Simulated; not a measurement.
# CeAg (Pm-3m): relaxing the cell for a phonon run

Wanted: the relaxed cell of CeAg (Pm-3m).

Main program and level: unnamed code; DFT PBEsol, scalar-relativistic, plane waves, PAW.

In doubt: a part-filled 4f shell, where there is one, can sit in one of many states (steps 2, 3, 4, 6, 7), so energies may not be the lowest and differences between runs may mislead; derivatives with an open 4f shell can jump between states (steps 2, 3, 4, 6, 7), which bears on forces and vibrations; warnings of the run leave room for a lower electronic state (step 3), so energies may not be the lowest and differences between runs may mislead.

**1. Starting point**

The structure is cubic, space group Pm-3m (No. 221). The conventional cell has a = 3.780 Å, b = 3.780 Å, c = 3.780 Å, α = 90.00°, β = 90.00°, γ = 90.00°. Nearest to Ce lie 8 Ag at 3.27 Å. Ag has 8 Ce at 3.27 Å nearest. Farther neighbours are not listed.

**2. A magnetic order at the starting cell, 2 atoms**

Phonons depend on the magnetic state, so simple orders are compared first, at the starting cell. This run starts ferromagnetic.

input.yaml reads:

```yaml
crystal:
  lattice:
    - [3.78, 0.0, 0.0]
    - [0.0, 3.78, 0.0]
    - [0.0, 0.0, 3.78]
  atoms:
    - { symbol: Ce, position: [0.5, 0.5, 0.5], spin: 1.0 }
    - { symbol: Ag, position: [0.0, 0.0, 0.0] }
kpoints:
  mp_grid: { grid: [8, 8, 8] }
hamiltonian:
  xc: pbesol
scf:
  occupations: { method: gaussian, width: 0.05 }
  max_iter: 100
output:
  forces: true
  stress: true
  eigenvalues: true
  populations: true
magnetization:
  spin_polarized: true
```

Command:

```sh
dft run input.yaml --threads 8 --pin off --max-ram 14336MiB --backend cpu --events-out ev --progress --plain --runs-dir out
```

Numbers of over 12 decimals in the logs are rounded to 6 here.

The program printed:

```text
Ce: projections on atomic orbitals take those of the free atom [Kr 4d10] 4f1 5s2 5p6 5d1 6s2, of charge +0.00 (hamiltonian.pseudopotentials.projection_atoms); the dataset's partial waves leave at most 1.4e-5 of an orbital's norm unspanned inside its sphere
band count auto-derived: 26 (N_el = 31.0; filled up to band 16; 20 by the electrons, moments and atoms)
[...]
k-point 2 ↑: bands = [... 12 lower, 8.7113, 8.8007, 13.1544, 13.1742, 13.3152, 13.3350, 13.3715, 13.3732, ... 6 higher]
  k-point 74 ↓: bands = [... 12 lower, 9.0858, 11.7023, 11.7188, 11.7188, 12.9932, 13.8778, 13.8778, 14.0655, ... 6 higher]
--- Löwdin populations: 2 sites ---
  site symbol       q [e]    m [muB]
     0     Ce     12.2355     1.0658
     1     Ag     18.6307    -0.0057
  spilling = 0.004317 (of n_electrons = 31.000000)
[key lines of the parts left out:]
SCF converged after 2 iterations
Magnetization: 1.0705 μB (16.0352 up, 14.9648 down)
Free energy (F): -14006.922881 eV
Fermi energy:    13.216183 eV
P = ⅓ Tr σ = -5.2114 GPa (-52.114 kbar)
```

Wall time 22 s (8 threads of Arm Neoverse V2, shared host); peak memory 1.1 GiB; 2.6 min of CPU time.

Numbers from this step:

| Property | Result |
| --- | --- |
| magnetization | 1.070 μB |
| absolute magnetization | 1.078 μB |
| site moments | 0.9358, 0.01123 μB |
| pressure | -5.211 GPa |
| volume per atom | 27.01 Å³ |
| gap on the k-mesh | 0 eV |

The cell carries a net spin moment of 1.07 μB and an absolute one of 1.08 μB.

**3. A magnetic order at the starting cell, 4 atoms**

Phonons depend on the magnetic state, so simple orders are compared first, at the starting cell. This run starts antiferromagnetic, q = (0.5, 0.5, 0.5).

System of this step: CeAg (Pm-3m). The structure is cubic, space group Pm-3m (No. 221). The conventional cell has a = 3.780 Å, b = 3.780 Å, c = 3.780 Å, α = 90.00°, β = 90.00°, γ = 90.00°. Nearest to Ce lie 8 Ag at 3.27 Å. Nearest to Ag lie 8 Ce at 3.27 Å. Farther neighbours are not listed.

input.yaml, the sections that differ from step 2:

```yaml
crystal:
  lattice:
    - [3.78, 3.78, 0.0]
    - [3.78, 0.0, 3.78]
    - [3.78, 0.0, -3.78]
  atoms:
    - { symbol: Ce, position: [0.5, 0.25, 0.75], spin: 1.0 }
    - { symbol: Ce, position: [0.5, 0.75, 0.25], spin: -1.0 }
    - { symbol: Ag, position: [0.0, 0.0, 0.0] }
    - { symbol: Ag, position: [0.0, 0.5, 0.5] }
# kpoints, hamiltonian, scf, output, magnetization: as in step 2
```

The program printed:

```text
[...]
Crystal: 4 atoms, lattice volume = 108.020 Å³
Basis set: ecut = 420 eV, 2085 PW (Γ), exchange–correlation on 72×72×72 points (8 copies of the dense FFT grid, shifted against one another)
Bands: 50, of which v1, the nominal top of the filled ones, is band 31 counted from 1 (30 counted from 0)
Symmetry: 48 space group operations
[...]
k-point 28 ↓: bands = [... 27 lower, 10.9205, 12.1710, 12.1874, 13.2891, 13.2891, 13.3464, 13.4267, 13.4646, ... 15 higher]
--- Löwdin populations: 4 sites ---
  site symbol       q [e]    m [muB]
     0     Ce     12.2262     0.8834
     1     Ce     12.2262    -0.8834
     2     Ag     18.6320     0.0000
     3     Ag     18.6320     0.0000
  spilling = 0.004573 (of n_electrons = 62.000000)
[key lines of the parts left out:]
SCF converged after 14 iterations
Magnetization: 0.0000 μB (31.0000 up, 31.0000 down)
Free energy (F): -28013.804618 eV
Fermi energy:    13.274767 eV
P = ⅓ Tr σ = -5.0040 GPa (-50.040 kbar)
```

Wall time 20 s (8 threads); peak memory 1.4 GiB.

This step gave:

```yaml
absolute_magnetization: 1.744 μB
site_moments: 0.8261, -0.8261, -1.79e-17, 1.79e-17 μB
pressure: -5.004 GPa
```

The cell carries a net spin moment of 0.00 μB and an absolute one of 1.74 μB, so the moments cancel.

**4. A magnetic order at the starting cell, 4 atoms (run 2)**

Phonons depend on the magnetic state, so simple orders are compared first, at the starting cell. This run starts antiferromagnetic, q = (0, 0, 0.5).

input.yaml, the sections that differ from step 3:

```yaml
crystal:
  lattice:
    - [3.78, 0.0, 0.0]
    - [0.0, 3.78, 0.0]
    - [0.0, 0.0, 7.56]
  atoms:
    - { symbol: Ce, position: [0.5, 0.5, 0.25], spin: 1.0 }
    - { symbol: Ce, position: [0.5, 0.5, 0.75], spin: -1.0 }
    - { symbol: Ag, position: [0.0, 0.0, 0.0] }
    - { symbol: Ag, position: [0.0, 0.0, 0.5] }
kpoints:
  mp_grid: { grid: [8, 8, 4] }
# hamiltonian, scf, output, magnetization: as in step 3
```

The program printed:

```text
[...]
Crystal: 4 atoms, lattice volume = 108.020 Å³
Basis set: ecut = 420 eV, 2065 PW (Γ), exchange–correlation on 54×54×108 points (8 copies of the dense FFT grid, shifted against one another)
Bands: 50, of which v1, the nominal top of the filled ones, is band 31 counted from 1 (30 counted from 0)
Symmetry: 16 space group operations
[...]
k-point 44 ↓: bands = [... 27 lower, 11.0055, 12.5727, 12.5727, 12.5935, 12.5935, 13.3683, 13.3821, 13.4305, ... 15 higher]
--- Löwdin populations: 4 sites ---
  site symbol       q [e]    m [muB]
     0     Ce     12.2270     1.0884
     1     Ce     12.2270    -1.0884
     2     Ag     18.6338    -0.0000
     3     Ag     18.6338    -0.0000
  spilling = 0.004490 (of n_electrons = 62.000000)
[key lines of the parts left out:]
SCF converged after 19 iterations
Magnetization: 0.0000 μB (31.0000 up, 31.0000 down)
Free energy (F): -28013.837216 eV
Fermi energy:    13.258165 eV
P = ⅓ Tr σ = -4.8477 GPa (-48.477 kbar)
```

Run time: 6.3 s. Hardware: 8 threads; peak memory 0.79 GiB.

The cell carries a net spin moment of 0.00 μB and an absolute one of 2.15 μB, so the moments cancel.

**5. The orders compared**

An antiferromagnetic start is carried into the relaxation if it ends more than 3 meV per atom below the ferromagnetic start.

This step gave:

| Item | Value |
| --- | --- |
| start carried on | ferromagnetic |

Orders, by row:

```tsv
starting order	atoms	energy from the first start (meV/atom)	largest moment (μB)	gap on mesh (eV)	net moment of the cell (μB)	order kept
ferromagnetic	2	0	0.94	0	1.07	yes
antiferromagnetic, q = (0.5, 0.5, 0.5)	4	9.7	0.83	0	0	yes
antiferromagnetic, q = (0, 0, 0.5)	4	1.3	0.94	0	0	yes
```

The start carried on is the ferromagnetic one.

**6. Probe on a coarse mesh**

A quick single point on a coarse mesh tells whether the cell has a gap and how far it is from rest, which sets the k mesh and smearing that follow.

System of this step: CeAg (Pm-3m). It takes space group Pm-3m (No. 221, cubic). The conventional cell has a = 3.780 Å, b = 3.780 Å, c = 3.780 Å, α = 90.00°, β = 90.00°, γ = 90.00°. Nearest to Ce lie 8 Ag at 3.27 Å. Ag has 8 Ce at 3.27 Å nearest. Farther neighbours are not listed.

input.yaml, the sections that differ from step 4:

```yaml
crystal:
  lattice:
    - [3.78, 0.0, 0.0]
    - [0.0, 3.78, 0.0]
    - [0.0, 0.0, 3.78]
  atoms:
    - { symbol: Ce, position: [0.5, 0.5, 0.5], spin: 1.0 }
    - { symbol: Ag, position: [0.0, 0.0, 0.0] }
kpoints:
  mp_grid: { grid: [6, 6, 6] }
scf:
  occupations: { method: gaussian, width: 0.1 }
  lower_state_search: "off"
# hamiltonian, output, magnetization: as in step 4
```

The program printed:

```text
[...]
band count auto-derived: 26, from the close of a first SCF at 20 (N_el = 31.0; filled up to band 16; 20 by the electrons, moments and atoms)
[...]
Crystal: 2 atoms, lattice volume = 54.010 Å³
Basis set: ecut = 420 eV, 1021 PW (Γ), exchange–correlation on 54×54×54 points (8 copies of the dense FFT grid, shifted against one another)
[...]
k-point 2 ↑: bands = [... 12 lower, 8.7434, 9.4721, 12.7228, 13.1288, 13.3220, 13.3618, 13.3880, 13.3880, ... 6 higher]
  k-point 19 ↓: bands = [... 12 lower, 9.0992, 11.6906, 11.6906, 11.6906, 12.9713, 13.8698, 13.8698, 13.8698, ... 6 higher]
--- Löwdin populations: 2 sites ---
  site symbol       q [e]    m [muB]
     0     Ce     12.2303     0.9177
     1     Ag     18.6342    -0.0135
  spilling = 0.004371 (of n_electrons = 31.000000)
[key lines of the parts left out:]
SCF converged after 36 iterations (32 of them on 20 bands)
Magnetization: 0.9105 μB (15.9552 up, 15.0448 down)
Free energy (F): -14006.932286 eV
Fermi energy:    13.204113 eV
P = ⅓ Tr σ = -5.0222 GPa (-50.222 kbar)
```

Elapsed: 2.1 s, on 8 threads; peak memory 0.39 GiB.

Numbers from this step:

```
magnetization          : 0.9105 μB
absolute magnetization : 0.9247 μB
site moments           : 0.8424, -0.003145 μB
pressure               : -5.022 GPa
```

The coarse mesh shows no gap and a pressure of -5.0 GPa.

**7. Relaxation**

Harmonic phonons are second derivatives at a point where the forces vanish, and they are wanted at zero stress, so atoms and cell are relaxed first.

input.yaml, the sections that differ from step 6:

```yaml
crystal:
  lattice:
    - [3.78, 0.0, 0.0]
    - [0.0, 3.78, 0.0]
    - [0.0, 0.0, 3.78]
  atoms:
    - { symbol: Ce, position: [0.5, 0.5, 0.5], spin: 0.93 }
    - { symbol: Ag, position: [0.0, 0.0, 0.0] }
kpoints:
  mp_grid: { grid: [12, 12, 12] }
scf:
  occupations: { method: gaussian, width: 0.1 }
relax:
  adjacent_minimum: "off"
  f_tol: 0.005
  max_steps: 80
  cell: { stress_tol: 0.05 }
# hamiltonian, output, magnetization: as in step 6
```

The program printed:

```text
Warning: where an SCF of this run starts from atoms to list the orders of its open shells, Ce (site 0, from 0) starts with 0.97 μB on its 4f shell, in the place of the 0.93 μB that the deck gives it: an open f shell starts with all that it can hold by Hund's first rule. To start from spheres of the given moment, type scf.initial_density.shell_occupations: []
[...]
Crystal: 2 atoms, lattice volume = 54.010 Å³
Basis set: ecut = 420 eV, 1021 PW (Γ), exchange–correlation on 54×54×54 points (8 copies of the dense FFT grid, shifted against one another)
Bands: 26, of which v1, the nominal top of the filled ones, is band 16 counted from 1 (15 counted from 0)
Symmetry: 48 space group operations
[...]
k-points: 84 of 1728
[...]
Starting moments: Σ|m| = 0.93 μB on 1 of 2 sites
[...]
SCF iter   1: F=—  HF=-14009.628927 eV  |F-HF|=—  |Δ(HF+E_count)|=         —  Δρ=9.21e-2 (↑8.71e-2 ↓9.21e-2)  dr2=1.39e1  dr2_m=3.04e-1  M=0.454 μB ∫|m|=0.470 μB  β_m=0.30  ethr=3.10e-3  ⟨swp⟩=4.5  Hψ=17322  notcnv=0
[...]
SCF iter  15: F=-14006.938602 eV  HF=-14006.938602 eV  |F-HF|=5.07e-9  |Δ(HF+E_count)|=   3.93e-9  Δρ=3.20e-6 (↑3.20e-6 ↓1.94e-7)  dr2=5.56e-9  dr2_m=1.24e-9  M=1.092 μB ∫|m|=1.097 μB  ethr=6.19e-12  ⟨swp⟩=5.3  Hψ=15407  notcnv=0
SCF 1 converged in 15 iterations: F = -14006.938602 eV  dr2 = 5.56e-9
[...]
relax step   1: F+E_penalty+E_count = -14006.93860160 eV  Δ(F+E_penalty+E_count) = +0.000e0 eV  max|allowed force component| = 3.813e-29 eV/Å  Δτ_max = 0.0000 Å  P = -5.130 GPa  Ω = 54.010 Å³  (15 SCF iters, dr2 threshold 1.00e-7 eV, accepted)
Crystal: 2 atoms, lattice volume = 47.770 Å³
Basis set: ecut = 420 eV, 925 PW (Γ), exchange–correlation on 54×54×54 points (8 copies of the dense FFT grid, shifted against one another)
[...]
SCF iter  10: F=-14007.033088 eV  HF=-14007.033088 eV  |F-HF|=1.08e-8  |Δ(HF+E_count)|=   2.10e-8  Δρ=4.64e-6 (↑4.64e-6 ↓1.49e-6)  dr2=1.40e-8  dr2_m=1.42e-9  M=0.973 μB ∫|m|=0.977 μB  ethr=4.41e-11  ⟨swp⟩=5.0  Hψ=15679  notcnv=0
SCF 2 converged in 10 iterations: F = -14007.033088 eV  dr2 = 1.40e-8
relax step   2: F+E_penalty+E_count = -14007.03308789 eV  Δ(F+E_penalty+E_count) = -9.449e-2 eV  max|allowed force component| = 3.366e-29 eV/Å  Δτ_max = 0.0000 Å  P = +1.069 GPa  Ω = 47.770 Å³  energy of the carried Pulay correction = +9.640e-4 eV  (10 SCF iters, dr2 threshold 2.00e-7 eV, accepted)
Crystal: 2 atoms, lattice volume = 48.740 Å³
Basis set: ecut = 420 eV, 949 PW (Γ), exchange–correlation on 54×54×54 points (8 copies of the dense FFT grid, shifted against one another)
[...]
SCF iter   9: F=-14007.035459 eV  HF=-14007.035459 eV  |F-HF|=3.11e-10  |Δ(HF+E_count)|=   5.05e-9  Δρ=5.82e-7 (↑5.82e-7 ↓4.52e-7)  dr2=4.02e-10  dr2_m=1.87e-11  M=0.999 μB ∫|m|=1.003 μB  ethr=1.28e-10  ⟨swp⟩=2.3  Hψ=11943  notcnv=0
SCF 3 converged in 9 iterations: F = -14007.035459 eV  dr2 = 4.02e-10
relax step   3: F+E_penalty+E_count = -14007.03545925 eV  Δ(F+E_penalty+E_count) = -2.371e-3 eV  max|allowed force component| = 2.551e-29 eV/Å  Δτ_max = 0.0000 Å  P = -0.211 GPa  Ω = 48.740 Å³  energy of the carried Pulay correction = +8.064e-4 eV  (9 SCF iters, dr2 threshold 2.00e-7 eV, accepted)
[...]
relax step   4: F+E_penalty+E_count = -14007.03559572 eV  Δ(F+E_penalty+E_count) = -1.365e-4 eV  max|allowed force component| = 1.545e-30 eV/Å  Δτ_max = 0.0000 Å  P = -0.006 GPa  Ω = 48.578 Å³  energy of the carried Pulay correction = +8.326e-4 eV  (8 SCF iters, dr2 threshold 1.11e-7 eV, accepted)
Basis set: ecut = 420 eV, 949 PW (Γ), exchange–correlation on 50×50×50 points (8 copies of the dense FFT grid, shifted against one another)
[...]
SCF iter   8: F=-14007.034685 eV  HF=-14007.034685 eV  |F-HF|=1.64e-11  |Δ(HF+E_count)|=    0.00e0  Δρ=1.79e-7 (↑1.79e-7 ↓1.64e-8)  dr2=1.88e-11  dr2_m=3.13e-12  M=0.995 μB ∫|m|=0.999 μB  ethr=1.00e-12  ⟨swp⟩=4.3  Hψ=16165  notcnv=0
SCF 5 converged in 8 iterations: F = -14007.034685 eV  dr2 = 1.88e-11
relax step   5: F+E_penalty+E_count = -14007.03468472 eV  Δ(F+E_penalty+E_count) = +9.110e-4 eV  max|allowed force component| = 5.257e-30 eV/Å  Δτ_max = 0.0000 Å  P = -0.006 GPa  Ω = 48.578 Å³  stress off target by 6.02e-3 GPa  SCF on the basis re-selected at this cell (its energy is not comparable with the rows above)  (8 SCF iters)
basis re-selected at this cell: Δ(F+E_penalty+E_count) = +9.110e-4 eV, ΔP = -0.000 GPa vs the last step (what re-selecting the basis moved, of the pressure what is left beyond the Pulay correction that the steps carried, after the strain that the cell walked since its last selection, with what the two solves' SCF thresholds leave and, on support functions, any second-order correction that the steps lacked; it is no measure of the basis error at this ecutwfc). The dense FFT grid was sized anew with the basis: this SCF ran on 25×25×25 points, the steps before it on 27×27×27, so part of this shift can come from that change (see relax.cell in the input reference). [rest of the remark cut]
SCF converged after 8 iterations
Magnetization: 0.9947 μB (15.9974 up, 15.0026 down)
Absolute magnetization: 1.0014 μB (∫|ρ↑−ρ↓|, with the PAW one-centre terms)
[...]
Per-site moments (μB) at R_I (Å): [(0.825432, 1.303468), (0.014240, 1.303468)]
Free energy (F): -14007.034685 eV
[...]
Internal energy: -14006.994648 eV  (E = F + TS)
E sigma→0 (E₀):  -14007.014666 eV
Entropy (-TS):   -0.040037 eV (-20.019 meV/atom)
Fermi energy:    15.001212 eV
[...]
--- Stress (GPa, compression-positive) ---
       -0.006015       0.000000      -0.000000
        0.000000      -0.006015       0.000000
       -0.000000       0.000000      -0.006015
  P = ⅓ Tr σ = -0.0060 GPa (-0.060 kbar)
--- Band table (eV; the first three rows and the last of 168) ---
  k-point 0 ↑: bands = [... 12 lower, 10.1876, 10.1876, 15.0840, 15.0840, 15.1500, 15.1500, 15.1500, 15.1561, ... 6 higher]
  k-point 1 ↑: bands = [... 12 lower, 10.1850, 10.1913, 15.0447, 15.0616, 15.1594, 15.1594, 15.1612, 15.1634, ... 6 higher]
  k-point 2 ↑: bands = [... 12 lower, 10.1789, 10.2015, 14.9559, 15.0341, 15.1716, 15.1847, 15.1847, 15.1867, ... 6 higher]
  k-point 83 ↓: bands = [... 12 lower, 10.6696, 13.1906, 13.1906, 13.1906, 14.6880, 15.6960, 15.6960, 15.6960, ... 6 higher]
--- Relaxed structure (4 steps of the walk, 4 accepted, 1 SCFs on fresh bases) ---
  F+E_penalty+E_count = -14007.03468472 eV   max|allowed force component| = 5.257e-30 eV/Å   (the final SCF, on the basis selected at the relaxed cell)
  cell:  # Å, volume = 48.5778 Å³
    - [3.648765, 0, 0]
    - [0, 3.648765, 0]
    - [0, 0, 3.648765]
  atoms:
    - { symbol: Ce, position: [0.5, 0.5, 0.5] }
    - { symbol: Ag, position: [0, 0, 0] }
--- Löwdin populations: 2 sites ---
  site symbol       q [e]    m [muB]
     0     Ce     12.3470     0.9914
     1     Ag     18.5311    -0.0063
  spilling = 0.003934 (of n_electrons = 31.000000)
```

The job ended after 11 s (8 threads; peak memory 0.57 GiB; 74 s of CPU time).

The steps of the relaxation:

```tsv
step	energy less that of the first step (eV)	largest force component (eV/Å)	pressure (GPa)	volume (Å³)
1	0.0000	0.0000	-5.13	54.01
2	-0.0945	0.0000	1.07	47.77
3	-0.0969	0.0000	-0.21	48.74
4	-0.0970	0.0000	-0.01	48.58
5*	-0.0961	0.0000	-0.01	48.58
```

Relaxation steps marked * repeat the geometry before them on a plane-wave basis chosen anew for their cell, so energy and pressure can jump there.

The run keeps the 48 symmetry operations that it works with, so distortions that break them were not tested.

```tsv
conventional cell, symmetrised	before	after	change
a (Å)	3.780	3.649	-3.5 %
b (Å)	3.780	3.649	-3.5 %
c (Å)	3.780	3.649	-3.5 %
volume (Å³/atom)	27.01	24.29	-10.1 %
```

Final coordinates:

```xyz
2
Lattice="3.6488 0.0000 0.0000 0.0000 3.6488 0.0000 0.0000 0.0000 3.6488" Properties=species:S:1:pos:R:3 pbc="T T T"
Ce    1.8244    1.8244    1.8244
Ag    0.0000    0.0000    0.0000
```

This step gave:

```
magnetization          : 0.9947 μB
absolute magnetization : 1.001 μB
site moments           : 0.8254, 0.01424 μB
pressure               : -0.006015 GPa
volume per atom        : 24.29 Å³
```

In this step the volume went from 27.01 to 24.29 Å³/atom.

(Continued in part 2 of 2.)

[Logs are printed without paths, hosts, clocks, repeated set-up lines and the standing remarks that a program may print on its own settings, such as how far it seeks lower states.]

[Hosts, paths, dates, database ids (printed as entryN), source tags and the programs' standing remarks are cut or masked in the printed files.]
